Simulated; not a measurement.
# Which settings matter for the resistivity of GePt (Pnma)

Aim: find which meshes, smearing and cutoff the coupling and resistivity of GePt (Pnma) need. The first relaxation steps of the session are not shown, so no cell shown is the starting entry, unless a step says so.

Method: DFT PBE, scalar-relativistic, plane waves, PAW; PAW set soft_1.

**What experiment says.**

For PtGe (polycrystalline, solid-state reaction), “Strong Electron-Phonon Coupling Superconductivity Induced by a Low-lying Phonon in IrGe” (2018, arxiv:1803.07238) gives, by low-temperature specific heat fit below 6 K: Sommerfeld coefficient γ (normal-state electronic coefficient, per mol formula unit) 1.39 mJ/(mol K²).

### 1. The cell after earlier relaxation steps

Symmetry: Pnma, No. 62, orthorhombic system. The conventional cell has a = 5.818 Å, b = 3.759 Å, c = 6.172 Å, α = 90.00°, β = 90.00°, γ = 90.00°. Nearest to Ge lie 6 Pt at 2.51 to 2.71 Å. Pt has 6 Ge at 2.51 to 2.71 Å nearest. Farther neighbours are not listed.

### 2. Relaxing tightly for phonons

Phonons are second derivatives about the minimum, so the remaining forces must be small: the thresholds are tightened. Earlier relaxation steps are not shown.

File input.yaml:

```yaml
crystal:
  lattice:
    - [5.8182477411, 0.0, 0.0]
    - [0.0, 3.7590262554, 0.0]
    - [0.0, 0.0, 6.1720571193]
  atoms:
    - { symbol: Ge, position: [0.186643892, 0.25, 0.5888249443] }
    - { symbol: Ge, position: [0.313356108, 0.75, 0.0888249443] }
    - { symbol: Ge, position: [0.686643892, 0.25, 0.9111750557] }
    - { symbol: Ge, position: [0.813356108, 0.75, 0.4111750557] }
    - { symbol: Pt, position: [0.9976311748, 0.25, 0.1926281692] }
    - { symbol: Pt, position: [0.5023688252, 0.75, 0.6926281692] }
    - { symbol: Pt, position: [0.4976311748, 0.25, 0.3073718308] }
    - { symbol: Pt, position: [0.0023688252, 0.75, 0.8073718308] }
kpoints:
  mp_grid: { grid: [5, 8, 5] }
hamiltonian:
  xc: pbe
  pseudopotentials: { kind: paw, paw: { folder: soft_1 } }
scf:
  occupations: { method: methfessel_paxton, width: 0.2 }
output:
  forces: true
  stress: true
  eigenvalues: true
relax:
  adjacent_minimum: "off"
  f_tol: 0.001
  max_steps: 60
  cell: { stress_tol: 0.01 }
```

The run is started by

```sh
$ dft run input.yaml --threads 8 --pin off --max-ram 20480MiB --backend cpu --events-out ev --progress --plain --runs-dir out
```

Numbers of over 12 decimals in the logs are rounded to 6 here.

The log of the run:

```text
[the first part of the log is left out]
  atom   2  Ge    -0.00044261     0.00000000    -0.00042105
  atom   3  Ge     0.00044261    -0.00000000     0.00042105
  atom   4  Ge    -0.00044261     0.00000000     0.00042105
  atom   5  Pt    -0.00018133    -0.00000000    -0.00064060
  atom   6  Pt     0.00018133    -0.00000000    -0.00064060
  atom   7  Pt    -0.00018133     0.00000000     0.00064060
  atom   8  Pt     0.00018133     0.00000000     0.00064060
  max |Σ_I F_I| component: 0.00e0 eV/Å
--- Stress (GPa, compression-positive) ---
       -0.000171       0.000000       0.000000
        0.000000       0.007081      -0.000000
        0.000000      -0.000000       0.003280
  P = ⅓ Tr σ = 0.0034 GPa (0.034 kbar)
--- Band table (eV; the first three rows and the last of 45) ---
  k-point 0: bands = ["-82.1166", "-82.1137", "-82.1131", "-82.1101", "-36.3665", "-36.3551", "-36.3453", "-36.3090", "-36.2985", "-36.2823", "-36.2743", "-36.2725", "-36.2509", "-36.2412", "-36.2254", "-36.2246", "-8.2097", "-8.2040", "-8.2022", "-8.1999", "-8.1918", "-8.1804", "-8.1675", "-8.1659", "-8.1617", "-8.1603", "-8.1591", "-8.1553", "-8.1438", "-8.1432", "-8.1406", "-8.1403", "-8.1392", "-8.1388", "-8.1378 [...]
  k-point 1: bands = ["-82.1165", "-82.1144", "-82.1123", "-82.1103", "-36.3658", "-36.3574", "-36.3415", "-36.3151", "-36.2933", "-36.2815", "-36.2757", "-36.2737", "-36.2497", "-36.2420", "-36.2254", "-36.2247", "-8.2089", "-8.2035", "-8.2027", "-8.2002", "-8.1906", "-8.1814", "-8.1666", "-8.1654", "-8.1614", "-8.1609", "-8.1598", "-8.1563", "-8.1455", "-8.1423", "-8.1411", "-8.1406", "-8.1387", "-8.1385", "-8.1379 [...]
  k-point 2: bands = ["-82.1160", "-82.1153", "-82.1115", "-82.1107", "-36.3637", "-36.3608", "-36.3337", "-36.3245", "-36.2859", "-36.2798", "-36.2794", "-36.2765", "-36.2470", "-36.2441", "-36.2253", "-36.2250", "-8.2068", "-8.2044", "-8.2021", "-8.2009", "-8.1875", "-8.1840", "-8.1643", "-8.1639", "-8.1623", "-8.1617", "-8.1604", "-8.1585", "-8.1461", "-8.1448", "-8.1404", "-8.1396", "-8.1389", "-8.1378", "-8.1375 [...]
  k-point 44: bands = ["-82.1139", "-82.1139", "-82.1128", "-82.1128", "-36.3448", "-36.3448", "-36.3361", "-36.3361", "-36.2862", "-36.2862", "-36.2682", "-36.2682", "-36.2531", "-36.2531", "-36.2448", "-36.2448", "-8.1993", "-8.1993", "-8.1990", "-8.1990", "-8.1834", "-8.1834", "-8.1795", "-8.1795", "-8.1554", "-8.1554", "-8.1540", "-8.1540", "-8.1460", "-8.1460", "-8.1438", "-8.1438", "-8.1323", "-8.1323", "-8.132 [...]
--- Relaxed structure (4 steps of the walk, 4 accepted, 1 SCFs on fresh bases) ---
  F+E_penalty+E_count = -67282.51022550 eV   max|allowed force component| = 6.406e-4 eV/Å   (the final SCF, on the basis selected at the relaxed cell)
  cell:  # Å, volume = 134.9474 Å³
    - [5.810630, 0, 0]
    - [0, 3.768364, 2.1044883011692843e-19]
    - [0, 3.4554219947403183e-19, 6.162949]
  atoms:
    - { symbol: Ge, position: [0.186213, 0.250000, 0.589137] }
    - { symbol: Ge, position: [0.313787, 0.750000, 0.089137] }
    - { symbol: Ge, position: [0.686213, 0.250000, 0.910863] }
    - { symbol: Ge, position: [0.813787, 0.750000, 0.410863] }
    - { symbol: Pt, position: [0.997914, 0.250000, 0.192120] }
    - { symbol: Pt, position: [0.502086, 0.750000, 0.692120] }
    - { symbol: Pt, position: [0.497914, 0.250000, 0.307880] }
    - { symbol: Pt, position: [0.00208612, 0.750000, 0.807880] }
```

Wall time 16 s (8 threads of Arm Neoverse V2, shared host); peak memory 0.95 GiB; 2 min of CPU time.

Relaxation path:

| step | energy less that of the first step (eV) | largest force component (eV/Å) | pressure (GPa) | volume (Å³) |
| --- | --- | --- | --- | --- |
| 1 | 0.0000 | 0.0277 | 0.01 | 134.99 |
| 2 | -0.0004 | 0.0181 | 0.08 | 134.83 |
| 3 | -0.0006 | 0.0010 | -0.04 | 134.98 |
| 4 | -0.0006 | 0.0006 | 0.00 | 134.95 |
| 5 | -0.0006 | 0.0006 | 0.00 | 134.95 |

The log counts 1 steps on a newly chosen plane-wave basis, not all of them marked here; energy and pressure can jump at such steps.

| conventional cell, symmetrised | before | after | change |
| --- | --- | --- | --- |
| a (Å) | 5.818 | 5.811 | -0.1 % |
| b (Å) | 3.759 | 3.768 | +0.2 % |
| c (Å) | 6.172 | 6.163 | -0.1 % |
| volume (Å³/atom) | 16.87 | 16.87 | -0.0 % |

Numbers from this step:

```
pressure          : 0.003397 GPa
volume per atom   : 16.87 Å³/atom
metallic on mesh  : yes
gap on the k-mesh : 0 eV
```

The largest force is now 6.4e-4 eV/Å and the largest stress component 0.0071 GPa, small enough for phonons.

### 3. Electron–phonon run: k mesh 6×8×5

The k mesh carries the ground state and the response; it alone departs from the middle rung (q 1×2×1, k 4×6×4, scattering 8×8×8, Methfessel–Paxton 0.2 eV or Gaussian 0.15 eV for a magnet, default cutoff).

File input.yaml:

```yaml
crystal:
  lattice:
    - [5.8106295347, 0.0, 0.0]
    - [0.0, 3.7683644661, 0.0]
    - [0.0, 0.0, 6.1629491681]
  atoms:
    - { symbol: Ge, position: [0.1862134375, 0.25, 0.5891373902] }
    - { symbol: Ge, position: [0.3137865625, 0.75, 0.0891373902] }
    - { symbol: Ge, position: [0.6862134375, 0.25, 0.9108626098] }
    - { symbol: Ge, position: [0.8137865625, 0.75, 0.4108626098] }
    - { symbol: Pt, position: [0.9979138788, 0.25, 0.1921197681] }
    - { symbol: Pt, position: [0.5020861212, 0.75, 0.6921197681] }
    - { symbol: Pt, position: [0.4979138788, 0.25, 0.3078802319] }
    - { symbol: Pt, position: [0.0020861212, 0.75, 0.8078802319] }
kpoints:
  mp_grid: { grid: [6, 8, 5] }
hamiltonian:
  xc: pbe
  pseudopotentials: { kind: paw, paw: { folder: soft_1 } }
scf:
  occupations: { method: methfessel_paxton, width: 0.2 }
output:
  eigenvalues: true
phonons:
  method: dfpt
  qmesh: [1, 2, 1]
  temperatures: { t_max: 1000, t_step: 50 }
  qpath:
    path:
      - [[0.0, 0.0, 0.0], [0.5, 0.0, 0.0], [0.5, 0.5, 0.0], [0.0, 0.5, 0.0], [0.0, 0.0, 0.0], [0.0, 0.0, 0.5], [0.5, 0.0, 0.5], [0.5, 0.5, 0.5], [0.0, 0.5, 0.5], [0.0, 0.0, 0.5]]
      - [[0.5, 0.0, 0.0], [0.5, 0.0, 0.5]]
      - [[0.0, 0.5, 0.0], [0.0, 0.5, 0.5]]
      - [[0.5, 0.5, 0.0], [0.5, 0.5, 0.5]]
    npoints: 10
  electrical_resistivity:
    mesh: [8, 8, 8]
    temperatures: [20.0, 50.0, 80.0, 100.0, 150.0, 200.0, 273.0, 300.0, 400.0, 500.0, 600.0, 800.0]
  superconductivity: { mesh: [8, 8, 8], eliashberg_equations: false }
```

The log of the run:

```text
[...]
Crystal: 8 atoms, lattice volume = 134.947 Å³
Basis set: ecut = 420 eV, 2623 PW (Γ), exchange–correlation on 80×60×96 points (8 copies of the dense FFT grid, shifted against one another)
Bands: 77, of which v1, the nominal top of the filled ones, is band 64 counted from 1 (63 counted from 0)
Symmetry: 8 space group operations
k-points: 60 of 240
[...]
SCF iter   1: F=—  HF=-67286.381058 eV  |F-HF|=—  |Δ(HF+E_count)|=         —  Δρ=1.01e-1  dr2=1.85e1  ethr=3.10e-3  ⟨swp⟩=5.1  Hψ=14591  notcnv=0
[...]
SCF iter  13: F=-67282.506929 eV  HF=-67282.506929 eV  |F-HF|=1.46e-11  |Δ(HF+E_count)|=  1.46e-11  S|Δr|=    0.00e0  Δρ=2.84e-8  dr2=1.59e-12  ethr=1.00e-12  ⟨swp⟩=10.9  Hψ=21086  notcnv=0
SCF 1 converged in 13 iterations: F = -67282.506929 eV  dr2 = 1.59e-12
[...]
phonons: the bands overlap, so this run is a metal and interpolates without the dipole-dipole term. If the crystal is really an insulator or semiconductor, its LO-TO splitting is missing
NSCF: frozen V_eff on 60 k-points
[...]
DFPT response loops at q = (0, 0, 0) (fractional): preconditioner auto → Kerker (q_TF=auto, 2.704 Å⁻¹) (partly filled bands, converged f_vac=0.003); β = 1.00, the filter's whole step (`scf.mixing.beta` (0.50) is not read by the response loops under this deck's `scf.mixing.preconditioner`; to damp them name `kerker` or `kerker_dos`, under which they read `scf.mixing.beta`, and type it under 1.00, their step now; both keys bind the ground state too); Broyden in place of MSR1
[...]
SCF iter   1: F=—  HF=-67286.381058 eV  |F-HF|=—  |Δ(HF+E_count)|=         —  Δρ=1.01e-1  dr2=1.85e1  ethr=3.10e-3  ⟨swp⟩=5.1  Hψ=14591  notcnv=0
[...]
SCF iter  13: F=-67282.506929 eV  HF=-67282.506929 eV  |F-HF|=1.46e-11  |Δ(HF+E_count)|=  1.46e-11  S|Δr|=    0.00e0  Δρ=2.78e-8  dr2=1.56e-12  ethr=1.00e-12  ⟨swp⟩=2.0  Hψ=7747  notcnv=0
SCF 2 converged in 13 iterations: F = -67282.506929 eV  dr2 = 1.56e-12
[...]
SCF converged after 13 iterations
Stability not checked: this state was not tested for a lower state beside it, because cold or Methfessel-Paxton smearing, or corrected tetrahedra, fill the levels in a way that the test cannot read (fill_not_monotonic; see scf.lower_state_search)
Free energy (F): -67282.506929 eV
[...]
Internal energy: -67282.501138 eV  (E = F + TS)
E sigma→0 (E₀):  -67282.505482 eV
Entropy (-TS):   -0.005791 eV (-0.724 meV/atom)
Fermi energy:    16.897186 eV
Step filling:    the computed levels leave a gap of 0.0005 eV = 0.0 smearing widths at the electron count; against every level under it full and every level over it empty, smearing changes F+E_penalty+E_count by -3.328 meV and its σ→0 estimate by -1.880 meV
[...]
--- Band table (eV; the first three rows and the last of 60) ---
  k-point 0: bands = [... 60 lower, 14.5945, 15.5260, 15.5469, 16.0319, 17.5800, 17.6921, 19.8465, 20.0695, ... 9 higher]
  k-point 1: bands = [... 60 lower, 15.1940, 15.2375, 16.0926, 16.2029, 17.8647, 17.9290, 19.4648, 19.4694, ... 9 higher]
  k-point 2: bands = [... 60 lower, 14.9122, 15.3628, 16.5020, 17.3567, 17.4760, 18.3514, 18.5352, 18.9666, ... 9 higher]
  k-point 59: bands = [... 60 lower, 14.5999, 14.5999, 14.5999, 14.5999, 18.9163, 18.9163, 18.9163, 18.9163, ... 9 higher]
--- Phonons (Γ-DFPT): 6 representative perturbations + reference (Σ response iterations 31) ---
  ASR residual: 1.907e-5 → 0.000e0 eV/Å²; symmetrization residual: 1.834e-7 eV/Å²
  ASR residual per site (eV/Å²): 8.38e-6 8.38e-6 8.38e-6 8.38e-6 1.91e-5 1.91e-5 1.91e-5 1.91e-5
  Γ frequencies (cm⁻¹): 0.00 0.00 0.00 38.34 64.43 66.42 70.82 72.45 101.48 106.36 114.40 121.72 132.92 136.13 146.62 165.65 168.97 174.07 179.54 183.62 206.28 219.63 233.69 241.45
--- Phonons (arbitrary-q DFPT): 2 irreducible q on the 1×2×1 mesh ---
  q = [0.0000, 0.0000, 0.0000] (star 1, of the zone-centre solve; hermiticity 4.10e-8, symmetrization 2.35e-13): -0.00 -0.00 -0.00 38.34 64.43 66.42 70.82 72.45 101.48 106.36 114.40 121.72 132.92 136.13 146.62 165.65 168.97 174.07 179.54 183.62 206.28 219.63 233.69 241.45
  q = [0.0000, -0.5000, 0.0000] (star 1, 6 solved perturbations on 80 of 240 k-point pairs; hermiticity 4.32e-8, symmetrization 3.45e-13): 57.82 57.82 74.77 74.77 83.25 83.25 91.26 91.26 96.20 96.20 104.30 104.30 136.63 136.63 144.99 144.99 194.84 194.84 205.11 205.11 219.55 219.55 220.10 220.10
  sum rule: each row above includes the acoustic sum rule's correction from the zone centre's row sums; it moved no ω² by more than (0.18 cm⁻¹)²
  mesh force constants: q→R imaginary residual 0.00e0; ASR residual 1.907e-5 → 0.000e0 eV/Å²; symmetrization residual 5.551e-17 eV/Å²
  interpolated dispersion: 124 rows × 24 modes
  density of states and harmonic sums: on the 11×16×10 q-mesh, interpolated from the force constants of a 1×2×1 supercell (no non-analytic term)
  largest difference from the sums on the solved wave vectors: F 3.44e-1 eV, S 4.73e-4 and C_V 1.29e-4 eV/K
  zero-point energy: 0.196462 eV/cell   skipped modes (ω ≤ 0): 3   left out of the sums: 7.10e-5 of the cell's modes: C_V's classical limit lies that fraction below 3 k_B per atom; for a crystal, a wire or a layer, F and S can be off by more, and a phonons.interpolated_qmesh denser along its periods is the remedy for the sampling
--- Electrical resistivity: potentials and phonons of a 1×2×1 supercell ---
  scattering by harmonic phonons alone, with no dipole-dipole term; scattering by other electrons, impurities, surfaces and spin disorder is left out, and so is spin–orbit coupling
  the resistivity is that of a variational response, whose dependence on the energy is improved iteratively
  at the Fermi level of each mesh (of a tensor a third of its trace):
           mesh   spin    states/(eV spin)  plasma energy (eV)         λ      λ_tr    ħω_log (meV)
          8×8×8                     1.1071              4.3819    0.3689    0.3943          10.095
          4×4×4                     1.1379              4.7356    0.3952    0.4283          10.046
  resistivity on the deck's mesh, µΩ·cm:
     T (K)       trace/3  mesh converged            xx            yy            zz    lowest order   relaxation time
     20.00     1.7837e-1              no     2.1363e-1     1.2276e-1     1.9871e-1       2.7739e-1         1.8625e-1
     50.00      2.3554e0              no      2.9754e0      1.6348e0      2.4560e0        2.6383e0          2.2999e0
     80.00      5.2440e0              no      6.7141e0      3.6428e0      5.3750e0        5.5210e0          5.0663e0
    100.00      7.1510e0              no      9.1794e0      4.9749e0      7.2989e0        7.4343e0          6.9025e0
    150.00      1.1758e1              no      1.5126e1      8.1997e0      1.1949e1        1.2102e1          1.1351e1
    200.00      1.6221e1              no      2.0885e1      1.1326e1      1.6453e1        1.6654e1          1.5664e1
    273.00      2.2622e1              no      2.9146e1      1.5813e1      2.2905e1        2.3200e1          2.1848e1
    300.00      2.4972e1              no      3.2181e1      1.7464e1      2.5272e1        2.5607e1          2.4119e1
    400.00      3.3650e1              no      4.3379e1      2.3576e1      3.3996e1        3.4495e1          3.2503e1
    500.00      4.2330e1              no      5.4562e1      2.9720e1      4.2708e1        4.3389e1          4.0886e1
    600.00      5.1046e1              no      6.5771e1      3.5918e1      5.1450e1        5.2325e1          4.9301e1
    800.00      6.8671e1              no      8.8383e1      4.8515e1      6.9116e1        7.0428e1          6.6313e1
  mean free path at 20 K (of a tensor a third of its trace): 1302 nm by what each carries, 1050 by the Fermi surface alone
  Hall coefficient in a weak field at 20 K (a third of the trace): -5.820e-11 m³/C (how far it moves between the two finest meshes is not known); by each state's relaxation time: -8.482e-11 m³/C; by a constant relaxation time: 4.623e-11 m³/C
[...]
the resistivity times a path that all electrons share, by the Fermi surface of the deck's mesh alone (a third of the trace): 1.823e-15 Ω·m²
  not converged in the mesh (λ; λ_tr; the resistivity at 20 K by 8.55 %; the resistivity at 50 K by 11.63 %; the resistivity at 80 K by 12.45 %; the resistivity at 100 K by 12.65 %; the resistivity at 150 K by 12.76 %; the resistivity at 200 K by 12.65 %; the resistivity at 273 K by 12.38 %; the resistivity at 300 K by 12.25 %; the resistivity at 400 K by 11.78 %; the resistivity at 500 K by 11.29 %; the resistivity  [...]
  vibrations of 2 cells: unjudged by the run; compare a larger repeat
  the changes of the potential over all sites missed a rigid shift's by 0.00 % (the site terms' by 0.02 %)
  between the force constants' wavevectors the phonons are obtained by Fourier interpolation alone: along a vector of fewer than three repeats the shortest translation of the supercell is 5.811 Å, and under 7.500 Å the phonon self-energy is left out by default: enlarge phonons.supercell (under dfpt, phonons.qmesh)
--- Superconductivity: potentials and phonons of a 1×2×1 supercell ---
  pairing by harmonic phonons, in the closed forms alone; spin fluctuations are left out, and so is spin–orbit coupling
           mesh         λ    ħω_log (meV)  μ* declared at (meV)
          8×8×8    0.3689          10.095               12.434
          4×4×4    0.3952          10.046               12.469
  λ by the species' shares of the modes' patterns: Ge 0.0958, Pt 0.2731
  transition temperature on the deck's mesh (K), isotropic and anisotropic, restricted to the Fermi surface (FSR) and over the full bandwidth (FBW), and the last with the density of states resolved in a narrower window:
        μ*   McMillan   Allen–Dynes      iso. FSR      iso. FBW    aniso. FSR    aniso. FBW  narrow window
      0.08      0.507         0.514             -             -             -             -              -
      0.10      0.299         0.304             -             -             -             -              -
      0.12      0.158         0.160             -             -             -             -              -
      0.13      0.108         0.109             -             -             -             -              -
      0.14      0.071         0.071             -             -             -             -              -
      0.16      0.025         0.025             -             -             -             -              -
      0.20      0.001         0.001             -             -             -             -              -
  not judged without the Eliashberg equations: between neighbouring meshes, the two finest first, λ moves by 7.14 %
  vibrations of 2 cells: unjudged by the run; compare a larger repeat
[...]
```

Elapsed: 5.1 min, on 8 threads; peak memory 2.7 GiB; 39 min of CPU time.

Numbers from this step:

* zero point energy: 0.1965 eV/cell
* share of imaginary modes in the plain interpolation between solved wavevectors: 0
* highest frequency, solved or plainly interpolated: 241.5 cm⁻¹
* Debye temperature (second moment): 269 K
* resistivity at 300 K: 24.97 μΩ cm, mean of the axes
* coupling constant λ: 0.3689
* density of states at the Fermi level: 1.107 states/eV a spin and cell
* log mean phonon energy ħω_log: 10.1 meV
* transport coupling constant λ_tr: 0.443, 0.3582, 0.3816 (xx, yy, zz)
* Drude plasma energy: 3.991, 4.913, 4.188 eV (xx, yy, zz)
* resistivity times mean free path: 20.46, 15.11, 19.12 × 10⁻¹⁶ Ω m² (xx, yy, zz)
* second-moment phonon energy ħω₂: 12.43 meV

Solved on the 1×2×1 mesh alone; all other wavevectors are interpolated, and an axis with one point has no dispersion of its own. Phonon branches along the path, in cm⁻¹:

| point | branch 1 | branch 2 | branch 3 | branch 4 | branch 21 | branch 22 | branch 23 | branch 24 |
| --- | --- | --- | --- | --- | --- | --- | --- | --- |
| Γ | 0 | 0 | 0 | 38 | 206 | 220 | 234 | 242 |
| halfway | 16 | 28 | 36 | 53 | 210 | 219 | 233 | 239 |
| X | 29 | 29 | 51 | 51 | 217 | 217 | 234 | 234 |
| halfway | 52 | 52 | 66 | 66 | 214 | 214 | 228 | 228 |
| S | 71 | 71 | 71 | 71 | 219 | 219 | 219 | 219 |
| halfway | 65 | 65 | 73 | 73 | 219 | 219 | 220 | 220 |
| Y | 58 | 58 | 75 | 75 | 220 | 220 | 220 | 220 |
| halfway | 39 | 45 | 61 | 63 | 207 | 218 | 228 | 231 |
| Γ | 0 | 0 | 0 | 38 | 206 | 220 | 234 | 242 |
| halfway | 21 | 25 | 39 | 41 | 212 | 222 | 232 | 237 |
| Z | 36 | 36 | 47 | 47 | 226 | 226 | 227 | 227 |
| halfway | 37 | 37 | 58 | 58 | 224 | 224 | 227 | 227 |
| U | 38 | 38 | 60 | 60 | 222 | 222 | 227 | 227 |
| halfway | 64 | 64 | 65 | 65 | 220 | 220 | 221 | 221 |
| R | 67 | 67 | 67 | 67 | 217 | 217 | 217 | 217 |
| halfway | 62 | 62 | 70 | 70 | 214 | 214 | 221 | 221 |
| T | 57 | 57 | 72 | 72 | 212 | 212 | 222 | 222 |
| halfway | 50 | 50 | 64 | 64 | 218 | 218 | 224 | 224 |
| Z | 36 | 36 | 47 | 47 | 226 | 226 | 227 | 227 |
| jump to X | 29 | 29 | 51 | 51 | 217 | 217 | 234 | 234 |
| halfway | 34 | 34 | 58 | 58 | 219 | 219 | 231 | 231 |
| U | 38 | 38 | 60 | 60 | 222 | 222 | 227 | 227 |
| jump to Y | 58 | 58 | 75 | 75 | 220 | 220 | 220 | 220 |
| halfway | 58 | 58 | 72 | 72 | 214 | 214 | 222 | 222 |
| T | 57 | 57 | 72 | 72 | 212 | 212 | 222 | 222 |
| jump to S | 71 | 71 | 71 | 71 | 219 | 219 | 219 | 219 |

(Continued in part 2 of 7.)

[Logs are printed without paths, hosts, clocks, repeated set-up lines and the standing remarks that a program may print on its own settings, such as how far it seeks lower states.]

[Hosts, paths, dates, database ids (printed as entryN), source tags and the programs' standing remarks are cut or masked in the printed files.]
